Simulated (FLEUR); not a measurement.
# LuTiGe: which magnetic order is lowest, part 2 of 3

Wanted: the moments of LuTiGe and the energy of each order that was tried.

FLEUR MaX-R8.1; PBE; all-electron FLAPW, Dirac cores, scalar-relativistic bands.

So far. Step 2 (Order 1, typed as ferro ++): After 40 cycles the largest moment stands at 0.246 μB.

### 3. Run 2 (antiferro +-)

Another pattern of signs weighs the neighbour shells otherwise.

Contents of inp.xml:

```
<?xml version="1.0" encoding="UTF-8" standalone="no"?>
<fleurInput fleurInputVersion="0.39">
   <comment>
      LuTiGe
   </comment>
   <calculationSetup>
      <cutoffs Kmax="3.6" Gmax="10.8" GmaxXC="10.8" numbands="0"/>
      <scfLoop itmax="90" minDistance="0.00002" maxIterBroyd="15" imix="Anderson" alpha="0.05" precondParam="0.0" spinf="2.0" sdNocoIR="T"/>
      <coreElectrons ctail="T" frcor="F" kcrel="0" coretail_lmax="0"/>
      <xcFunctional name="pbe" relativisticCorrections="F"/>
      <magnetism jspins="2"/>
      <soc l_soc="F" theta="0.0" phi="0.0" spav="F"/>
      <expertModes spex="0" secvar="F"/>
      <geometryOptimization l_f="F" forcealpha="1.0" forcemix="BFGS" epsdisp="0.00001" epsforce="0.00001"/>
      <ldaU l_linMix="F" mixParam="0.05" spinf="1.0"/>
   </calculationSetup>
   <cell>
      <bzIntegration valenceElectrons="102.0" mode="hist" fermiSmearingEnergy="0.00110248">
         <kPointListSelection listName="default-1"/>
         <xi:include xmlns:xi="http://www.w3.org/2001/XInclude" href="kpts.xml"> </xi:include>
      </bzIntegration>
      <xi:include xmlns:xi="http://www.w3.org/2001/XInclude" href="sym.xml"> </xi:include>
      <bulkLattice scale="1.0">
         <bravaisMatrix>
            <row-1>    7.5304907559144958     0.0000000000000000     0.0000000000000000</row-1>
            <row-2>    0.0000000000000000     7.5304907559144958     0.0000000000000000</row-2>
            <row-3>    0.0000000000000000     0.0000000000000000    14.2073010609589225</row-3>
         </bravaisMatrix>
      </bulkLattice>
   </cell>
   <atomSpecies>
      <species name="Lutetium (Lu)" element="Lu" atomicNumber="71">
         <mtSphere radius="2.8" gridPoints="925" logIncrement="0.014"/>
         <atomicCutoffs lmax="10" lnonsphr="8"/>
         <electronConfig flipSpins="F">
            <coreConfig>(1s1/2) (2s1/2) (2p1/2) (2p3/2) (3s1/2) (3p1/2) (3p3/2) (4s1/2) (3d3/2) (3d5/2) (4p1/2) (4p3/2) (4d3/2) (4d5/2)</coreConfig>
            <valenceConfig>(5s1/2) (5p1/2) (5p3/2) (6s1/2) (4f5/2) (4f7/2) (5d3/2) (5d5/2)</valenceConfig>
            <stateOccupation state="(5d3/2)" spinUp="0.200000" spinDown="0.200000"/>
            <stateOccupation state="(5d5/2)" spinUp="0.300000" spinDown="0.300000"/>
         </electronConfig>
         <energyParameters s="6" p="6" d="5" f="4"/>
         <lo type="SCLO" l="0" n="5" eDeriv="0"/>
         <lo type="SCLO" l="1" n="5" eDeriv="0"/>
      </species>
      <species name="Titanium (1.002" element="Ti" atomicNumber="22">
         <mtSphere radius="2.53" gridPoints="837" logIncrement="0.014"/>
         <atomicCutoffs lmax="10" lnonsphr="8"/>
         <electronConfig flipSpins="F">
            <coreConfig>(1s1/2) (2s1/2) (2p1/2) (2p3/2)</coreConfig>
            <valenceConfig>(3s1/2) (3p1/2) (3p3/2) (4s1/2) (3d3/2) (3d5/2)</valenceConfig>
            <stateOccupation state="(3d3/2)" spinUp="0.4" spinDown="0.4"/>
            <stateOccupation state="(3d5/2)" spinUp="1.101" spinDown="0.099"/>
         </electronConfig>
         <energyParameters s="4" p="4" d="3" f="4"/>
         <lo type="SCLO" l="0" n="3" eDeriv="0"/>
         <lo type="SCLO" l="1" n="3" eDeriv="0"/>
      </species>
      <species name="Titanium (-1.002" element="Ti" atomicNumber="22">
         <mtSphere radius="2.53" gridPoints="837" logIncrement="0.014"/>
         <atomicCutoffs lmax="10" lnonsphr="8"/>
         <electronConfig flipSpins="F">
            <coreConfig>(1s1/2) (2s1/2) (2p1/2) (2p3/2)</coreConfig>
            <valenceConfig>(3s1/2) (3p1/2) (3p3/2) (4s1/2) (3d3/2) (3d5/2)</valenceConfig>
            <stateOccupation state="(3d3/2)" spinUp="0.4" spinDown="0.4"/>
            <stateOccupation state="(3d5/2)" spinUp="0.099" spinDown="1.101"/>
         </electronConfig>
         <energyParameters s="4" p="4" d="3" f="4"/>
         <lo type="SCLO" l="0" n="3" eDeriv="0"/>
         <lo type="SCLO" l="1" n="3" eDeriv="0"/>
      </species>
      <species name="Germanium (Ge)" element="Ge" atomicNumber="32">
         <mtSphere radius="2.53" gridPoints="837" logIncrement="0.015"/>
         <atomicCutoffs lmax="10" lnonsphr="8"/>
         <electronConfig flipSpins="F">
            <coreConfig>(1s1/2) (2s1/2) (2p1/2) (2p3/2) (3s1/2) (3p1/2) (3p3/2)</coreConfig>
            <valenceConfig>(4s1/2) (3d3/2) (3d5/2) (4p1/2) (4p3/2)</valenceConfig>
            <stateOccupation state="(4p1/2)" spinUp="0.333333" spinDown="0.333333"/>
            <stateOccupation state="(4p3/2)" spinUp="0.666667" spinDown="0.666667"/>
         </electronConfig>
         <energyParameters s="4" p="4" d="3" f="4"/>
      </species>
   </atomSpecies>
   <atomGroups>
      <atomGroup species="Lutetium (Lu)">
         <relPos label="                   1">.0000000000 1.000/2.000 .3469308000</relPos>
         <relPos label="                   2">1.000/2.000 .0000000000 -.3469308000</relPos>
         <force calculate="T" relaxXYZ="TTT"/>
      </atomGroup>
      <atomGroup species="Titanium (1.002">
         <relPos label="                   3">1.000/2.000 1.000/2.000 .0000000000</relPos>
         <force calculate="T" relaxXYZ="TTT"/>
      </atomGroup>
      <atomGroup species="Titanium (-1.002">
         <relPos label="                   4">.0000000000 .0000000000 .0000000000</relPos>
         <force calculate="T" relaxXYZ="TTT"/>
      </atomGroup>
      <atomGroup species="Germanium (Ge)">
         <relPos label="                   5">1.000/2.000 .0000000000 .2517627900</relPos>
         <relPos label="                   6">.0000000000 1.000/2.000 -.2517627900</relPos>
         <force calculate="T" relaxXYZ="TTT"/>
      </atomGroup>
   </atomGroups>
   <output dos="F" band="F" slice="F">
      <bandDOS minEnergy="-.5*Htr" maxEnergy="0.5*Htr" sigma="0.015" storeEVData="T"/>
      <plotting iplot="0" polar="F">
         <plot TwoD="T" vec1="  1.0  0.0  0.0" vec2="  0.0  1.0  0.0" vec3="  0.0  0.0  1.0" zero="  0.0  0.0  0.0" file="plot"/>
      </plotting>
      <moessbauerParams electricFieldGradient="F" isomerShift="F" coreHyperfine="F" valenceHyperfine="F"/>
   </output>
</fleurInput>
```

Contents of crystal.txt:

```
LuTiGe
&input film=F cartesian=F /
3.98496409500  0.00000000000  0.00000000000
0.00000000000  3.98496409500  0.00000000000
0.00000000000  0.00000000000  7.51817995000
1.8897261246
1.0 1.0 1.0

6
71 0.00000000000  0.50000000000  0.34693080000
71 0.50000000000  0.00000000000  0.65306920000
22 0.50000000000  0.50000000000  0.00000000000 : 1.002
22 0.00000000000  0.00000000000  0.00000000000 : -1.002
32 0.50000000000  0.00000000000  0.25176279000
32 0.00000000000  0.50000000000  0.74823721000

&kpt div1=8 div2=8 div3=4 gamma=T /
```

Started as:

```bash
$ OMP_NUM_THREADS=1 inpgen -f crystal.txt > inpgen.log  # inp.xml is then edited as shown
$ OMP_NUM_THREADS=1 mpirun -n 4 fleur_MPI > fleur.log
```

Output:

```text
[banner, memory and clock lines left out]
Welcome to FLEUR        (www.flapw.de)
      MaX-Release 8.1          (www.max-centre.eu)

 ========== k-point set info ==========
 Selected k-point list: default-1
 k-point list type: mesh
 0 x 0 x 0
 Number of k points: 48

 ------------Calculation Setup---------------------------
 Number of PE/node        :            4
 Number of OMP-threads    :            1
 k-points in parallel     :            4
 pe's per k-point         :            1
 No of k-point loops      :           12
 Eigenvalue solver        :       lapack
 Number of basis functions:          692
 Approximate size of matrices (H+S) per k-point:         0.014 GB
 Iteration:     1   Distance:      11.42007023 me/bohr^3
 Iteration:     2   Distance:       7.74055369 me/bohr^3
 Iteration:     3   Distance:       6.28289314 me/bohr^3
 Iteration:     4   Distance:       5.25111462 me/bohr^3
 Iteration:     5   Distance:       3.32391379 me/bohr^3
 Iteration:     6   Distance:       4.16383609 me/bohr^3
 Iteration:     7   Distance:       3.04685529 me/bohr^3
 Iteration:     8   Distance:       1.54332103 me/bohr^3
 Iteration:     9   Distance:       0.95720882 me/bohr^3
 Iteration:    10   Distance:       0.98496148 me/bohr^3
[... 18 iterations left out ...]
 Iteration:    29   Distance:       0.00091015 me/bohr^3
 Iteration:    30   Distance:       0.00089191 me/bohr^3
 Iteration:    31   Distance:       0.00087307 me/bohr^3
 Iteration:    32   Distance:       0.00030587 me/bohr^3
 Iteration:    33   Distance:       0.00018043 me/bohr^3
 Iteration:    34   Distance:       0.00013894 me/bohr^3
 Iteration:    35   Distance:       0.00004676 me/bohr^3
 Iteration:    36   Distance:       0.00002940 me/bohr^3
 Iteration:    37   Distance:       0.00002650 me/bohr^3
 Iteration:    38   Distance:       0.00001663 me/bohr^3

 ********************************************************************
 Run finished successfully
 Stop message:
   all done
 ********************************************************************

--- out.xml (last complete iteration) ---
<iteration numberForCurrentRun="   38" overallNumber="   38">
         [... left out ...]
         <bandgap value="0.0000004094" units="eV"/>
         <sumValenceSingleParticleEnergies value="-36.0467907012" units="Htr"/>
         <FermiEnergy value="0.3122293171" units="Htr"/>
         <valenceDensity>
            <mtCharges spin="1">
               <mtCharge atomType="1" total="11.6447536" s="1.1427948" p="3.0872341" d="0.4281039" f="6.9840108"/>
               <mtCharge atomType="2" total="5.3271515" s="1.1378610" p="3.1280689" d="1.0498870" f="0.0094874"/>
               <mtCharge atomType="3" total="5.3271527" s="1.1378614" p="3.1280691" d="1.0498875" f="0.0094874"/>
               <mtCharge atomType="4" total="6.5542633" s="0.6395231" p="0.9000505" d="5.0055925" f="0.0072203"/>
            </mtCharges>
            <mtCharges spin="2">
               <mtCharge atomType="1" total="11.6447538" s="1.1427948" p="3.0872341" d="0.4281041" f="6.9840107"/>
               <mtCharge atomType="2" total="5.3271490" s="1.1378610" p="3.1280688" d="1.0498845" f="0.0094874"/>
               <mtCharge atomType="3" total="5.3271485" s="1.1378613" p="3.1280688" d="1.0498836" f="0.0094874"/>
               <mtCharge atomType="4" total="6.5542632" s="0.6395231" p="0.9000504" d="5.0055925" f="0.0072203"/>
            </mtCharges>
            <spinDependentCharge spin="1" total="51.0000036" interstitial="3.9476657" mtSpheres="47.0523379"/>
            <spinDependentCharge spin="2" total="50.9999964" interstitial="3.9476649" mtSpheres="47.0523315"/>
            <totalCharge value="102.0000000000"/>
         </valenceDensity>
         [... left out ...]
         <magneticMomentsInMTSpheres units="muBohr">
            <globalMagMoment atomType="1" vec="0.00000   0.00000   0.00000"/>
            <localMagMoment atomType="1" vec="0.00000   0.00000   0.00000"/>
            <globalMagMoment atomType="2" vec="0.00000   0.00000   0.00000"/>
            <localMagMoment atomType="2" vec="0.00000   0.00000   0.00000"/>
            <globalMagMoment atomType="3" vec="0.00000   0.00000   0.00000"/>
            <localMagMoment atomType="3" vec="0.00000   0.00000   0.00000"/>
            <globalMagMoment atomType="4" vec="0.00000   0.00000   0.00000"/>
            <localMagMoment atomType="4" vec="0.00000   0.00000   0.00000"/>
         </magneticMomentsInMTSpheres>
         [... left out ...]
         <totalEnergy value="   -35068.2606816163" units="Htr">
            <sumOfEigenvalues value="   -21227.5606747316">
               <coreElectrons value="-21191.5138840304"/>
               <valenceElectrons value="-36.0467907012"/>
            </sumOfEigenvalues>
            <densityCoulombPotentialIntegral value="-58642.9704807822"/>
            <densityEffectivePotentialIntegral value="-59750.8188954976"/>
            <chargeDenXCDenIntegral value="-848.6383060428"/>
            <FockExchangeEnergyValence value="0.0000000000"/>
            <FockExchangeEnergyCore value="0.0000000000"/>
         [... left out ...]
            <tkbTimesEntropy value="0.0007012215"/>
            <freeEnergy value="-35068.2613828379"/>
            <extrapolationTo0K value="-35068.2610322271"/>
         </totalEnergy>
         <densityConvergence units="me/bohr^3">
            <chargeDensity spin="1" distance="0.0000108762"/>
            <chargeDensity spin="2" distance="0.0000092245"/>
            <overallChargeDensity distance="0.0000114147"/>
            <spinDensity distance="0.0000166274"/>
         </densityConvergence>
      </iteration>
```

Wall time 7.6 min (4 MPI ranks of Intel Xeon Platinum 8259CL at 2.50GHz (Skylake/Cascade Lake), shared host); peak memory 0.58 GiB; 30 min of CPU time.

The spin moment in the muffin-tin sphere vanishes on all atoms.

Numbers from this step:

```
free energy                                                       : -954256.0055 eV
program's band gap on this mesh (in a metal only a level spacing) : 4.09e-7 eV
final state                                                       : non-magnetic
```

It lies 3.41 meV a seeded atom over the first start.

### 4. Order 3, typed as no spin polarisation

Without spin polarisation no moment can form, so the difference from the other runs is what forming moments gains.

Edit inp.xml of step 3 so:

```diff
@@ -10,3 +10,3 @@
       <xcFunctional name="pbe" relativisticCorrections="F"/>
-      <magnetism jspins="2"/>
+      <magnetism jspins="1"/>
       <soc l_soc="F" theta="0.0" phi="0.0" spav="F"/>
@@ -44,3 +44,3 @@
       </species>
-      <species name="Titanium (1.002" element="Ti" atomicNumber="22">
+      <species name="Titanium (Ti)" element="Ti" atomicNumber="22">
          <mtSphere radius="2.53" gridPoints="837" logIncrement="0.014"/>
@@ -50,17 +50,4 @@
             <valenceConfig>(3s1/2) (3p1/2) (3p3/2) (4s1/2) (3d3/2) (3d5/2)</valenceConfig>
-            <stateOccupation state="(3d3/2)" spinUp="0.4" spinDown="0.4"/>
-            <stateOccupation state="(3d5/2)" spinUp="1.101" spinDown="0.099"/>
-         </electronConfig>
-         <energyParameters s="4" p="4" d="3" f="4"/>
-         <lo type="SCLO" l="0" n="3" eDeriv="0"/>
-         <lo type="SCLO" l="1" n="3" eDeriv="0"/>
-      </species>
-      <species name="Titanium (-1.002" element="Ti" atomicNumber="22">
-         <mtSphere radius="2.53" gridPoints="837" logIncrement="0.014"/>
-         <atomicCutoffs lmax="10" lnonsphr="8"/>
-         <electronConfig flipSpins="F">
-            <coreConfig>(1s1/2) (2s1/2) (2p1/2) (2p3/2)</coreConfig>
-            <valenceConfig>(3s1/2) (3p1/2) (3p3/2) (4s1/2) (3d3/2) (3d5/2)</valenceConfig>
-            <stateOccupation state="(3d3/2)" spinUp="0.4" spinDown="0.4"/>
-            <stateOccupation state="(3d5/2)" spinUp="0.099" spinDown="1.101"/>
+            <stateOccupation state="(3d3/2)" spinUp="0.400000" spinDown="0.400000"/>
+            <stateOccupation state="(3d5/2)" spinUp="0.600000" spinDown="0.600000"/>
          </electronConfig>
@@ -84,12 +71,9 @@
       <atomGroup species="Lutetium (Lu)">
-         <relPos label="                   1">.0000000000 1.000/2.000 .3469308000</relPos>
-         <relPos label="                   2">1.000/2.000 .0000000000 -.3469308000</relPos>
+         <relPos label="                   1">-1.000/4.000 1.000/4.000 .3469308000</relPos>
+         <relPos label="                   2">1.000/4.000 -1.000/4.000 -.3469308000</relPos>
          <force calculate="T" relaxXYZ="TTT"/>
       </atomGroup>
-      <atomGroup species="Titanium (1.002">
-         <relPos label="                   3">1.000/2.000 1.000/2.000 .0000000000</relPos>
-         <force calculate="T" relaxXYZ="TTT"/>
-      </atomGroup>
-      <atomGroup species="Titanium (-1.002">
-         <relPos label="                   4">.0000000000 .0000000000 .0000000000</relPos>
+      <atomGroup species="Titanium (Ti)">
+         <relPos label="                   3">1.000/4.000 1.000/4.000 .0000000000</relPos>
+         <relPos label="                   4">-1.000/4.000 -1.000/4.000 .0000000000</relPos>
          <force calculate="T" relaxXYZ="TTT"/>
@@ -97,4 +81,4 @@
       <atomGroup species="Germanium (Ge)">
-         <relPos label="                   5">1.000/2.000 .0000000000 .2517627900</relPos>
-         <relPos label="                   6">.0000000000 1.000/2.000 -.2517627900</relPos>
+         <relPos label="                   5">1.000/4.000 -1.000/4.000 .2517627900</relPos>
+         <relPos label="                   6">-1.000/4.000 1.000/4.000 -.2517627900</relPos>
          <force calculate="T" relaxXYZ="TTT"/>
```

Edit crystal.txt of step 3 so:

```diff
@@ -11,4 +11,4 @@
 71 0.50000000000  0.00000000000  0.65306920000
-22 0.50000000000  0.50000000000  0.00000000000 : 1.002
-22 0.00000000000  0.00000000000  0.00000000000 : -1.002
+22 0.50000000000  0.50000000000  0.00000000000
+22 0.00000000000  0.00000000000  0.00000000000
 32 0.50000000000  0.00000000000  0.25176279000
```

Output:

```text
[banner, memory and clock lines left out]
Welcome to FLEUR        (www.flapw.de)
      MaX-Release 8.1          (www.max-centre.eu)

 ========== k-point set info ==========
 Selected k-point list: default-1
 k-point list type: mesh
 0 x 0 x 0
 Number of k points: 48

 [... set-up left out ...]
 Iteration:     1   Distance:      12.21682780 me/bohr^3
 Iteration:     2   Distance:       8.40219468 me/bohr^3
 Iteration:     3   Distance:       6.83179673 me/bohr^3
 Iteration:     4   Distance:       5.62880699 me/bohr^3
 Iteration:     5   Distance:       3.33951751 me/bohr^3
[...]
<FermiEnergy value="0.3122293331" units="Htr"/>
         [... left out ...]
         <totalEnergy value="   -35068.2606817454" units="Htr">
            <sumOfEigenvalues value="   -21227.5606527797">
               <coreElectrons value="-21191.5138689472"/>
               <valenceElectrons value="-36.0467838325"/>
            </sumOfEigenvalues>
         [... left out ...]
            <freeEnergy value="-35068.2613829657"/>
            <extrapolationTo0K value="-35068.2610323556"/>
         </totalEnergy>
         <densityConvergence units="me/bohr^3">
            <chargeDensity spin="1" distance="0.0000191083"/>
         </densityConvergence>
      </iteration>
```

It took 85 s on 4 MPI ranks; peak memory 0.34 GiB; 5.7 min of CPU time.

Numbers from this step:

| Property | Result |
| --- | --- |
| free energy | -954256.0055 eV |
| program's band gap on this mesh (in a metal only a level spacing) | 0 eV |
| final state | non-magnetic (no spin polarisation) |

It lies 3.41 meV a seeded atom over the first start.

(Part 2 of 3 ends here.)

[Logs and program files are shortened in this print: banners, set-up blocks, solver, clock and traceback lines can be left out without a mark of their own.]

[Logs are printed without paths, hosts, clocks, repeated set-up lines and the standing remarks that a program may print on its own settings, such as how far it seeks lower states.]

[Hosts, paths, dates, database ids (printed as entryN), source tags and the programs' standing remarks are cut or masked in the printed files.]

[Where a cell is said to come from a database of computed structures, the database is the Materials Project.]
